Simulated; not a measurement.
# The (100) face of hcp Sc (10-atom slab): surface electronic structure, part 2 of 2

How far below the vacuum do the levels of the (100) face of hcp Sc (10-atom slab) lie, and where along the normal do they sit?

DFT, PBEsol, plane-wave PAW, default files, scalar-relativistic.

So far, work function, upper face (eV): step 3 (relaxing the atoms) 3.55.

## Step 4: Layer-resolved bands, DOS and potential (continued)

A(k,E), total over k along the path and E. Zero: Fermi level.

Ten even steps from '0' (0.0 eV⁻¹) to '9' (18.4 eV⁻¹), each cell a mean:
```
111222442344458877777777642111
222454221112334457897555543222
334323443333333344557999976533
888887433333321110023100135888
777644443320000000121221123467
221011122223210002222247644322
210101111111123222112354544432
210010011112212211222300000112
010001000000211221132000000000
001010011111011012210000000000
000101000000012222100000000000
000110000011001210000000000000
000001000000110000000000000000
000001011111100000000000000000
000000110010000000000000000000
000000000000000000000000000000
000000000000000000000000000000
000000000000000000000000000000
000000000000000000000000000000
000000000000000000000000000000
000000000000000000000000000000
000000000000000000000000000000
```
Columns: k along the path (Å⁻¹) from 0 to 3.09 (not evenly spaced); rows upwards: E (eV) from -7.7 to 0.981.

A(k,E), top over k along the path and E. Zero: Fermi level.

Values in eV⁻¹, 12 rows by 16 columns, each cell a mean:
```
1.26 1.53 2.32 2.34 1.41 1.79 2.23 2.93 3.17 3.35 3.69 3.36 3.42 2.37 1.37 1.29
2.67 2.53 1.82 1.43 1.36 1.33 1.51 1.51 1.54 1.49 1.88 2.11 1.64 2.06 2.84 2.91
2.01 1.79 1.41 1.48 1.32 1.17 0.45 0.12 0.11 0.40 0.96 1.25 1.20 1.17 1.37 1.86
0.62 0.39 0.31 0.38 0.45 0.57 0.82 0.83 0.98 0.85 0.85 1.15 1.43 1.38 1.17 0.78
0.26 0.40 0.29 0.26 0.23 0.27 0.63 0.83 0.83 0.80 0.77 0.23 0.04 0.05 0.06 0.08
0.02 0.28 0.43 0.27 0.32 0.32 0.31 0.69 0.67 0.65 0.13 0.02 0.02 0.02 0.02 0.02
0.01 0.05 0.30 0.35 0.39 0.41 0.39 0.30 0.22 0.04 0.01 0.01 0.01 0.01 0.01 0.01
0.01 0.01 0.07 0.32 0.32 0.37 0.26 0.04 0.01 0.01 0.01 0.01 0.01 0.01 0.01 0.01
0.00 0.00 0.01 0.03 0.12 0.09 0.02 0.01 0.01 0.01 0.00 0.00 0.00 0.00 0.00 0.00
0.00 0.00 0.00 0.01 0.01 0.01 0.01 0.00 0.00 0.00 0.00 0.00 0.00 0.00 0.00 0.00
0.00 0.00 0.00 0.00 0.00 0.00 0.00 0.00 0.00 0.00 0.00 0.00 0.00 0.00 0.00 0.00
0.00 0.00 0.00 0.00 0.00 0.00 0.00 0.00 0.00 0.00 0.00 0.00 0.00 0.00 0.00 0.00
```
Columns: k along the path (Å⁻¹) from 0 to 3.09 (not evenly spaced); rows upwards: E (eV) from -7.7 to 0.981.

A(k,E), middle over k along the path and E. Zero: Fermi level.

Ten even steps from '0' (0.0 eV⁻¹) to '9' (4.8 eV⁻¹), each cell a mean:
```
111212211122236667544467752101
000121111112343346897543211000
113334443333443343347999984211
888886432232100000012100026887
876543344420000000110210123578
121011111113210001222234443111
210001111110122222112366665432
211000011112111111222400000123
010100000000212222023000000000
001010000000021001320000000000
001001000000111113100000000000
000100111111002320000000000000
000010000000010000000000000000
000001000000100000000000000000
000000110111000000000000000000
000000001100000000000000000000
000000000000000000000000000000
000000000000000000000000000000
000000000000000000000000000000
000000000000000000000000000000
000000000000000000000000000000
000000000000000000000000000000
```
Columns: k along the path (Å⁻¹) from 0 to 3.09 (not evenly spaced); rows upwards: E (eV) from -7.7 to 0.981.

Peaks of A(k,E) at the labelled points: for each region the eleven nearest the zero at most, each over 6 % of that point's highest, and the highest may be left out; weight and spread sum the levels within three half widths or 0.3 eV, so near peaks share levels. Peaks of the spectral function, the first 40 of 105 rows:

| point | weight on | E (eV) | A (1/eV) | weight near the peak | rms spread of levels (eV) |
| --- | --- | --- | --- | --- | --- |
| X | total | -1.68 | 14.17 | 4 | 0.07 |
| X | total | -1.06 | 13.82 | 4 | 0.127 |
| X | total | -0.8 | 16.75 | 8 | 0.172 |
| X | total | -0.68 | 18.47 | 8 | 0.143 |
| X | total | -0.6 | 18.11 | 10 | 0.179 |
| X | total | -0.4 | 18.46 | 10 | 0.165 |
| X | total | -0.3 | 23.31 | 10 | 0.179 |
| X | total | -0.06 | 14.09 | 6 | 0.114 |
| X | total | 0.48 | 12.84 | 2 | 0 |
| X | top | -1.8 | 1.422 | 0.557 | 0.065 |
| X | top | -1.68 | 2.551 | 0.557 | 0.065 |
| X | top | -1.06 | 3.221 | 0.987 | 0.127 |
| X | top | -0.8 | 3.807 | 1.281 | 0.156 |
| X | top | -0.7 | 2.411 | 1.332 | 0.175 |
| X | top | -0.4 | 4.391 | 1.652 | 0.142 |
| X | top | -0.28 | 4.996 | 2.305 | 0.149 |
| X | top | -0.04 | 6.227 | 1.78 | 0.119 |
| X | top | 0.48 | 5.795 | 0.923 | 0 |
| X | middle | -1.8 | 5.572 | 1.224 | 0.064 |
| X | middle | -1.68 | 3.043 | 1.224 | 0.064 |
| X | middle | -1.06 | 2.122 | 0.372 | 0.104 |
| X | middle | -0.68 | 7.268 | 2.203 | 0.087 |
| X | middle | -0.6 | 8.182 | 2.626 | 0.139 |
| X | middle | -0.28 | 6.096 | 1.387 | 0.078 |
| X | middle | -0.06 | 0.989 | 1.179 | 0.063 |
| Γ | total | -1.04 | 7.465 | 4 | 0.194 |
| Γ | total | -0.74 | 14.72 | 5 | 0.171 |
| Γ | total | -0.5 | 7.961 | 5 | 0.199 |
| Γ | total | -0.2 | 9.582 | 3 | 0.079 |
| Γ | total | -0.16 | 9.941 | 3 | 0.079 |
| Γ | total | -0.04 | 8.541 | 5 | 0.173 |
| Γ | total | 0.2 | 12.74 | 3 | 0.108 |
| Γ | total | 0.64 | 7.521 | 2 | 0.073 |
| Γ | total | 0.78 | 7.862 | 3 | 0.182 |
| Γ | top | -1.2 | 1.889 | 0.51 | 0.086 |
| Γ | top | -1.04 | 1.793 | 0.897 | 0.195 |
| Γ | top | -0.74 | 2.728 | 0.958 | 0.187 |
| Γ | top | -0.5 | 1.682 | 0.89 | 0.201 |
| Γ | top | -0.14 | 2.253 | 0.745 | 0.08 |
| Γ | top | -0.02 | 2.571 | 1.073 | 0.16 |

The DOS has structure finer than the step of the table below, so its rows give means over 1 eV, whole bins alone (the curve runs from -30.0 to 0.725 eV). Peaks (eV: height): total -27.9: 92.6, -0.2: 22.1; Sc 3d -0.2: 18.6, 0.5: 14.3; Sc 4s -3.3: 2.29, -1.8: 3.60, -0.2: 1.50; Sc 4p* 0.0: 2.25, 0.5: 1.57; Sc 3p -27.9: 92.0.

* holds the states left over by the projection beside any projected weight of its own. Table of DOS by E, zero at the Fermi level; means over each step; values in states/eV/cell:

| E (eV) | total | Sc 3d | Sc 4s | Sc 4p* | Sc 3p |
| --- | --- | --- | --- | --- | --- |
| -29 | 2.96 | 0.00796 | 0.00881 | 0 | 2.94 |
| -28 | 56.1 | 0.171 | 0.170 | 0 | 55.7 |
| -27 | 0.947 | 0.00175 | 0.00110 | 0 | 0.944 |
| -26 | 0 | 0 | 0 | 0 | 0 |
| -25 | 0 | 0 | 0 | 0 | 0 |
| -24 | 0 | 0 | 0 | 0 | 0 |
| -23 | 0 | 0 | 0 | 0 | 0 |
| -22 | 0 | 0 | 0 | 0 | 0 |
| -21 | 0 | 0 | 0 | 0 | 0 |
| -20 | 0 | 0 | 0 | 0 | 0 |
| -19 | 0 | 0 | 0 | 0 | 0 |
| -18 | 0 | 0 | 0 | 0 | 0 |
| -17 | 0 | 0 | 0 | 0 | 0 |
| -16 | 0 | 0 | 0 | 0 | 0 |
| -15 | 0 | 0 | 0 | 0 | 0 |
| -14 | 0 | 0 | 0 | 0 | 0 |
| -13 | 0 | 0 | 0 | 0 | 0 |
| -12 | 0 | 0 | 0 | 0 | 0 |
| -11 | 0 | 0 | 0 | 0 | 0 |
| -10 | 0 | 0 | 0 | 0 | 0 |
| -9 | 0 | 0 | 0 | 0 | 0 |
| -8 | 0 | 0 | 0 | 0 | 0 |
| -7 | 0 | 0 | 0 | 0 | 0 |
| -6 | 0 | 0 | 0 | 0 | 0 |
| -5 | 0.333 | 0.00139 | 0.329 | 0.00278 | 0 |
| -4 | 1.50 | 0.0466 | 1.43 | 0.0270 | 0 |
| -3 | 2.70 | 0.339 | 2.29 | 0.0719 | 0 |
| -2 | 5.47 | 2.21 | 3.08 | 0.181 | 0 |
| -1 | 10.4 | 7.95 | 1.96 | 0.466 | 0 |
| 0 | 18.1 | 15.5 | 0.968 | 1.67 | 0 |

Simulated valence spectra by photon energy, shown to 13 eV, since a deeper line would dwarf them at some energies; the 100 % can be that line's tail at the edge; this run's widths, added to any smearing of the DOS itself: Gaussian 0.1 eV, Lorentzian 0.1 eV plus 0.08 an eV of depth. Intensity against binding energy, zero at the Fermi level; values in % of the maximum within 13 eV:

| binding energy (eV) | 21.2 eV | 60 eV | 100 eV | 1486.7 eV | 5950 eV |
| --- | --- | --- | --- | --- | --- |
| -1.0 | 1.09 | 1.02 | 1.12 | 5.26 | 2.75 |
| -0.5 | 2.82 | 2.69 | 2.81 | 7.37 | 4.06 |
| 0.0 | 57.0 | 57.5 | 57.4 | 57.5 | 27.6 |
| 0.5 | 65.7 | 57.7 | 59.5 | 73.2 | 39.1 |
| 1.0 | 44.1 | 38.9 | 40.4 | 82.1 | 70.8 |
| 1.5 | 24.8 | 20.3 | 21.7 | 85.1 | 92.4 |
| 2.0 | 11.6 | 9.73 | 10.6 | 75.7 | 91.3 |
| 2.5 | 5.79 | 5.04 | 5.63 | 65.1 | 81.7 |
| 3.0 | 3.07 | 2.70 | 3.15 | 52.9 | 67.0 |
| 3.5 | 1.83 | 1.62 | 1.99 | 45.1 | 57.3 |
| 4.0 | 1.04 | 0.900 | 1.19 | 33.9 | 42.5 |
| 4.5 | 0.612 | 0.516 | 0.745 | 24.0 | 28.7 |
| 5.0 | 0.324 | 0.277 | 0.450 | 13.4 | 13.3 |
| 5.5 | 0.194 | 0.178 | 0.331 | 8.46 | 5.75 |
| 6.0 | 0.143 | 0.136 | 0.288 | 7.47 | 4.03 |
| 6.5 | 0.112 | 0.111 | 0.266 | 7.24 | 3.42 |
| 7.0 | 0.0915 | 0.0937 | 0.254 | 7.27 | 3.14 |
| 7.5 | 0.0764 | 0.0813 | 0.248 | 7.43 | 3.02 |
| 8.0 | 0.0649 | 0.0721 | 0.246 | 7.66 | 2.99 |
| 8.5 | 0.0559 | 0.0650 | 0.247 | 7.95 | 3.00 |
| 9.0 | 0.0487 | 0.0596 | 0.250 | 8.30 | 3.06 |
| 9.5 | 0.0429 | 0.0554 | 0.256 | 8.69 | 3.15 |
| 10.0 | 0.0380 | 0.0521 | 0.263 | 9.13 | 3.26 |
| 10.5 | 0.0340 | 0.0496 | 0.273 | 9.61 | 3.39 |
| 11.0 | 0.0305 | 0.0478 | 0.284 | 10.1 | 3.55 |
| 11.5 | - | 0.0465 | 0.296 | 10.7 | 3.73 |
| 12.0 | - | 0.0457 | 0.311 | 11.4 | 3.93 |
| 12.5 | - | 0.0453 | 0.328 | 12.1 | 4.16 |

Maxima picked by a test of local sharpness, so broad peaks and shoulders can be missing; peaks within 0.45 eV of a curve's cut are left out. Valence peaks, by row:

| photon energy (eV) | binding energy (eV) | height (% of the maximum within 13 eV) | main shell | its share (%) |
| --- | --- | --- | --- | --- |
| 21.2 | 0.2 | 100 | Sc 3d | 99.22 |
| 60 | 0.15 | 100 | Sc 3d | 99.27 |
| 100 | 28.2 | 51.73 | Sc 3p | 99.52 |
| 100 | 0.15 | 100 | Sc 3d | 98.8 |
| 1487 | 28 | 2006 | Sc 3p | 99.94 |
| 1487 | 1.65 | 87.13 | Sc 4s | 79.07 |
| 1487 | 1.15 | 83.21 | Sc 4s | 65.36 |
| 1487 | 0.2 | 100 | Sc 3d | 58.61 |
| 5950 | 27.95 | 671.6 | Sc 3p | 99.78 |
| 5950 | 1.75 | 100 | Sc 4s | 97.39 |
| 5950 | 0.2 | 50 | Sc 4s | 84.11 |

The planar mean, electrostatic potential oscillates, so the rows of the table below give means over windows of 2.66 Å about each position, cut where the curve ends. Its maxima inside the range that stand out by 2 % of the span (Å: eV): 10.1: -1.75, 12.7: -0.809, 15.7: -0.809, 18.4: -1.75. Its minima: 8.6: -8.79, 11.4: -8.34, 14.2: -8.38, 17.0: -8.34, 19.8: -8.79.

From the Fermi level. Planar mean, electrostatic potential against z; means over each step:

| z (Å) | planar mean, electrostatic potential (eV) |
| --- | --- |
| 1.33 | 3.56 |
| 3.99 | 3.54 |
| 6.65 | 1.32 |
| 9.31 | -5.79 |
| 11.97 | -5.20 |
| 14.63 | -5.38 |
| 17.29 | -5.61 |
| 19.95 | -5.51 |
| 22.61 | 3.09 |
| 25.27 | 3.55 |
| 27.93 | 3.56 |

Shapes are the site's partial DOS without matrix elements, which overweights lines from ligand s bands. Intensity, Sc L-alpha against emission energy less the core level's binding energy, zero at the Fermi level; read off at these points:

| emission energy less the core level's binding energy (eV) | intensity, Sc L-alpha (% of the unpolarised maximum) |
| --- | --- |
| -29.0 | 0.293 |
| -28.0 | 0.431 |
| -27.0 | 0.295 |
| -26.0 | 0.145 |
| -25.0 | 0.0808 |
| -24.0 | 0.0541 |
| -23.0 | 0.0415 |
| -22.0 | 0.0351 |
| -21.0 | 0.0320 |
| -20.0 | 0.0309 |
| -19.0 | 0.0310 |
| -18.0 | 0.0322 |
| -17.0 | 0.0343 |
| -16.0 | 0.0373 |
| -15.0 | 0.0415 |
| -14.0 | 0.0470 |
| -13.0 | 0.0541 |
| -12.0 | 0.0635 |
| -11.0 | 0.0762 |
| -10.0 | 0.0935 |
| -9.0 | 0.118 |
| -8.0 | 0.155 |
| -7.0 | 0.213 |
| -6.0 | 0.317 |
| -5.0 | 0.556 |
| -4.0 | 1.45 |
| -3.0 | 5.21 |
| -2.0 | 23.1 |
| -1.0 | 72.8 |
| -0.4 | 99.6 |
| 0.0 | 72.5 |
| 1.0 | 4.03 |

Shapes are the site's partial DOS without matrix elements, which overweights lines from ligand s bands. Emission peaks, by row:

| line | energy (eV) | height (%) |
| --- | --- | --- |
| Sc L-alpha | -0.4 | 100 |

The spectra weight each projected shell by its atomic cross section (Dirac–Hartree–Slater) and angular factor, for linear light with the analyser at 10° from the polarisation. Broadening, on top of any smearing of the DOS itself: a Gaussian of 0.1 eV and a Lorentzian of 0.1 eV plus 0.08 times the binding energy (full widths), Fermi edge at 20 K. Each atom is damped by exp[−depth/(λ cos θ)], θ = 75° from the normal, λ from the universal curve. Curves are cut 10 eV under the photon energy, above any shell that the free atom's threshold puts out of reach, or at the lower edge of the window: 11.2 eV at 21.2 eV, 30 eV at 60 eV, 30 eV at 100 eV, 30 eV at 1486.7 eV and 30 eV at 5950 eV. A star in tables and legends marks shells that hold the states left over by the projection (1.5 % of the filled ones), a stand-in for orbitals that the files don't project on. Dipole terms alone, which is rough above 3 keV; no background, satellites or final-state effects.

How the area divides among the shells (%):

| shell | 21.2 eV | 60 eV | 100 eV | 1486.7 eV | 5950 eV |
| --- | --- | --- | --- | --- | --- |
| Sc 4s | 3.3 | 3.1 | 1.8 | 3.3 | 12.7 |
| Sc 3p | 0.0 | 10.8 | 60.2 | 95.6 | 87.0 |
| Sc 3d | 96.6 | 86.0 | 37.8 | 1.0 | 0.2 |

Cross sections used, in Mb an electron:

| shell | 21.2 eV | 60 eV | 100 eV | 1486.7 eV | 5950 eV |
| --- | --- | --- | --- | --- | --- |
| Sc 4s | 0.085 | 0.041 | 0.021 | 2.0e-4 | 8.6e-6 |
| Sc 3p | - | 0.15 | 0.22 | 0.0015 | 2.0e-5 |
| Sc 3d | 3.1 | 1.0 | 0.33 | 5.7e-5 | 1.7e-7 |

Regions along c: top from 18.4 to 24.2 Å, middle from 12.4 to 16.0 Å.

States with weight above 0.08 nearest the zero at X of the zone, within the window kept, -5.0 to 1.0 eV (levels that the program groups as degenerate share a row):

| E (eV) | weight, total | weight, top | weight, middle |
| --- | --- | --- | --- |
| -1.67 | 2.00 | 0.38 | 0.37 |
| -1.05 | 2.00 | 0.47 | 0.29 |
| -0.80 | 2.00 | 0.51 | 0.08 |
| -0.69 | 2.00 | 0.23 | 0.87 |
| -0.59 | 2.00 | 0.07 | 1.04 |
| -0.41 | 2.00 | 0.53 | 0.21 |
| -0.31 | 2.00 | 0.39 | 0.42 |
| -0.26 | 2.00 | 0.44 | 0.68 |
| -0.05 | 2.00 | 0.95 | 0.08 |
| 0.49 | 2.00 | 0.92 | 0.01 |

States with weight above 0.08 nearest the zero at Γ of the zone, within the window kept, -5.0 to 1.0 eV (levels that the program groups as degenerate share a row):

| E (eV) | weight, total | weight, top | weight, middle |
| --- | --- | --- | --- |
| -0.75 | 1.00 | 0.22 | 0.05 |
| -0.75 | 1.00 | 0.17 | 0.54 |
| -0.66 | 1.00 | 0.10 | 0.40 |
| -0.51 | 1.00 | 0.22 | 0.11 |
| -0.22 | 1.00 | 0.18 | 0.28 |
| -0.14 | 1.00 | 0.23 | 0.23 |
| -0.03 | 1.00 | 0.34 | 0.10 |
| 0.19 | 1.00 | 0.07 | 0.49 |
| 0.21 | 1.00 | 0.26 | 0.24 |
| 0.63 | 1.00 | 0.30 | 0.15 |

States with weight above 0.08 nearest the zero at Y of the zone, within the window kept, -5.0 to 1.0 eV (levels that the program groups as degenerate share a row):

| E (eV) | weight, total | weight, top | weight, middle |
| --- | --- | --- | --- |
| -2.48 | 2.00 | 0.55 | 0.61 |
| -1.88 | 2.00 | 0.47 | 0.38 |
| -1.53 | 2.00 | 0.34 | 0.51 |
| -0.18 | 2.00 | 0.93 | 0.01 |
| 0.11 | 2.00 | 0.13 | 0.86 |
| 0.36 | 2.00 | 0.29 | 0.38 |
| 0.65 | 2.00 | 0.53 | 0.43 |
| 0.76 | 2.00 | 0.69 | 0.27 |
| 0.84 | 2.00 | 0.38 | 0.63 |
| 0.98 | 2.00 | 0.72 | 0.21 |

States with weight above 0.08 nearest the zero at S of the zone, within the window kept, -5.0 to 1.0 eV (levels that the program groups as degenerate share a row):

| E (eV) | weight, total | weight, top | weight, middle |
| --- | --- | --- | --- |
| -1.03 | 2.00 | 0.72 | 0.19 |
| -0.03 | 2.00 | 0.70 | 0.16 |
| 0.04 | 2.00 | 0.20 | 0.33 |
| 0.08 | 2.00 | 0.11 | 1.41 |
| 0.13 | 2.00 | 0.17 | 0.36 |
| 0.46 | 2.00 | 0.55 | 0.30 |
| 0.57 | 2.00 | 0.77 | 0.20 |
| 0.80 | 2.00 | 0.29 | 0.88 |
| 0.94 | 2.00 | 0.61 | 0.34 |
| 0.98 | 2.00 | 0.54 | 0.40 |

The largest force component on a free atom is 0.025 eV/Å, so the atoms are at rest for these settings too. At the Fermi level the DOS is 21.31 states/eV a cell, and on the broadened curves Sc 3d holds 85 % of the total there.

## Step 5: Other settings: scf.lower_state_search = "off"

This step: DFT, PBEsol, plane-wave PAW, default files, scalar-relativistic; changed: scf.lower_state_search = "off".

Some settings are changed to see whether the read-outs move.

Input file input.yaml:

```yaml
crystal:
  lattice:
    - [3.309, 0.0, 0.0]
    - [0.0, 5.2733, 0.0]
    - [0.0, 0.0, 28.4179382648]
  atoms:
    - { symbol: Sc, position: [0.75, 0.25, 0.7109459407] }
    - { symbol: Sc, position: [0.25, 0.75, 0.6780777012] }
    - { symbol: Sc, position: [0.25, 0.25, 0.6173724246] }
    - { symbol: Sc, position: [0.75, 0.75, 0.584033719] }
    - { symbol: Sc, position: [0.75, 0.25, 0.516806744] }
    - { symbol: Sc, position: [0.25, 0.75, 0.483193256] }
    - { symbol: Sc, position: [0.25, 0.25, 0.415966281] }
    - { symbol: Sc, position: [0.75, 0.75, 0.3826275754] }
    - { symbol: Sc, position: [0.75, 0.25, 0.3219222988] }
    - { symbol: Sc, position: [0.25, 0.75, 0.2890540593] }
kpoints:
  mp_grid: { grid: [12, 8, 1] }
scf:
  occupations: { method: fermi_dirac, width: 0.05 }
  n_extra_bands: 15
  lower_state_search: "off"
hamiltonian:
  xc: pbesol
  pseudopotentials: { kind: paw }
output:
  forces: true
  write_potential: true
  volumetric_format: []
  dos:
    projected: true
    de: 0.05
    e_range: [-30, 12]
    method: { smearing: { sigma: 0.15, scheme: gaussian } }
```

Launch:

```
> dft run input.yaml --threads 4 --pin off --max-ram 12288MiB --backend cpu --events-out ev --progress --plain --runs-dir out
```

Numbers of over 12 decimals in the logs are rounded to 6 here.

Log:

```text
[...]
Crystal: 10 atoms, lattice volume = 495.875 Å³
Basis set: ecut = 420 eV, 9745 PW (Γ), exchange–correlation on 48×72×384 points (8 copies of the dense FFT grid, shifted against one another)
Bands: 70, of which v1, the nominal top of the filled ones, is band 55 counted from 1 (54 counted from 0)
Symmetry: 8 space group operations
[...]
k-points: 35 of 96
[...]
SCF iter   1: F=—  HF=-21110.859166 eV  |F-HF|=—  |Δ(HF+E_count)|=         —  Δρ=4.49e-3  dr2=2.39e-1  ethr=1.77e-3  ⟨swp⟩=10.0  Hψ=12222  notcnv=0
[...]
SCF iter   8: F=-21110.835212 eV  HF=-21110.835212 eV  |F-HF|=4.68e-8  |Δ(HF+E_count)|=   2.43e-7  Δρ=2.39e-6  dr2=3.35e-8  ethr=9.09e-11  ⟨swp⟩=14.2  Hψ=17359  notcnv=0
SCF 1 converged in 8 iterations: F = -21110.835212 eV  dr2 = 3.35e-8
[...]
SCF converged after 8 iterations
Free energy (F): -21110.835212 eV
[...]
Internal energy: -21110.659819 eV  (E = F + TS)
E sigma→0 (E₀):  -21110.747516 eV
Entropy (-TS):   -0.175393 eV (-17.539 meV/atom)
Fermi energy:    2.864180 eV
[...]
--- Forces (eV/Å), atoms counted from 1 ---
  atom   1  Sc     0.00000000     0.00000000    -0.00836894
  atom   2  Sc     0.00000000     0.00000000     0.01167003
  atom   3  Sc     0.00000000     0.00000000     0.02518500
  atom   4  Sc     0.00000000     0.00000000    -0.18080398
  atom   5  Sc     0.00000000     0.00000000    -0.10427324
  atom   6  Sc     0.00000000     0.00000000     0.10427324
  atom   7  Sc     0.00000000     0.00000000     0.18080398
  atom   8  Sc     0.00000000     0.00000000    -0.02518500
  atom   9  Sc     0.00000000     0.00000000    -0.01167003
  atom  10  Sc     0.00000000     0.00000000     0.00836894
  max |Σ_I F_I| component: 2.52e-29 eV/Å
--- Band table (eV; the first three rows and the last of 35) ---
  k-point 0: bands = [... 51 lower, 2.3567, 2.6446, 2.7195, 2.8367, 3.0500, 3.0775, 3.4927, 3.6394, ... 11 higher]
  k-point 1: bands = [... 51 lower, 2.4059, 2.6386, 2.7096, 2.8783, 3.0388, 3.1574, 3.5448, 3.6659, ... 11 higher]
  k-point 2: bands = [... 51 lower, 2.5175, 2.7149, 2.7369, 2.9672, 3.0900, 3.2958, 3.5957, 3.6636, ... 11 higher]
  k-point 34: bands = [... 51 lower, 2.8334, 2.9035, 2.9035, 2.9419, 2.9419, 2.9905, 2.9905, 3.3201, ... 11 higher]
```

Run time: 73 s. Hardware: 4 threads of Intel Xeon at 2.50GHz (Skylake/Cascade Lake), shared host; peak memory 1.7 GiB; 3.4 min of CPU time.

The work function move by 0.00 eV at most against the base run, and the converged energy is the same to the last digits.

## Step 6: Results

- work function: 3.56 eV
- states held at the top: -0.05 eV at X (47 % on each face); -0.18 eV at Y (46 % on each face); 0.49 eV at X (46 % on each face)
- Sc 3d centre of the filled part above −10 eV, from the plotted curve, middle: -0.83 eV
- Sc 3d centre of the filled part above −10 eV, from the plotted curve, layer 1: -0.68 eV
- Sc 3d centre of the filled part above −10 eV, from the plotted curve, layer 3: -0.86 eV

The Fermi level of the (100) face of hcp Sc (10-atom slab) lies 3.56 eV below the vacuum. 3 levels of weight over 0.3 between −3.0 and 1.0 eV at the labelled points keep to the outer layers (over 36 % in the top region, under 6 % in the middle), as surface states do; of these the nearest to the zero is at -0.05 eV (X). At 21.2 eV the valence spectrum has its highest listed peak within 10.8 eV at 0.2 eV (Sc 3d). At 1486.7 eV the valence spectrum has its highest listed peaks within 13 eV at 0.2 eV (Sc 3d), 1.1 eV (Sc 4s) and 1.6 eV (Sc 4s), and the deeper Sc 3p line at 28.0 eV is higher still (without the spin–orbit splitting that a measurement shows). The shell named is the one with most of the intensity, cross sections included, not always the one with most states there. In the main run, from 1486.7 eV towards hard X-rays the Sc 4s share grows by 9 points, as its cross section falls more slowly with photon energy than those of the shells it gains on. Small or evenly spaced maxima in the DOS and spectra can be ripples of the k-mesh or the slab's few quantum-well levels. The slab's own atoms span 12.0 Å, so bulk bands appear as a few quantum-well levels, and states of the two faces can mix.

[Logs are printed without paths, hosts, clocks, repeated set-up lines and the standing remarks that a program may print on its own settings, such as how far it seeks lower states.]

[Hosts, paths, dates, database ids (printed as entryN), source tags and the programs' standing remarks are cut or masked in the printed files.]

[Maps of the electrostatic potential energy from the program leave out the sawtooth potential of an applied field or a dipole correction, so their vacuum need not be flat; work functions include it.]
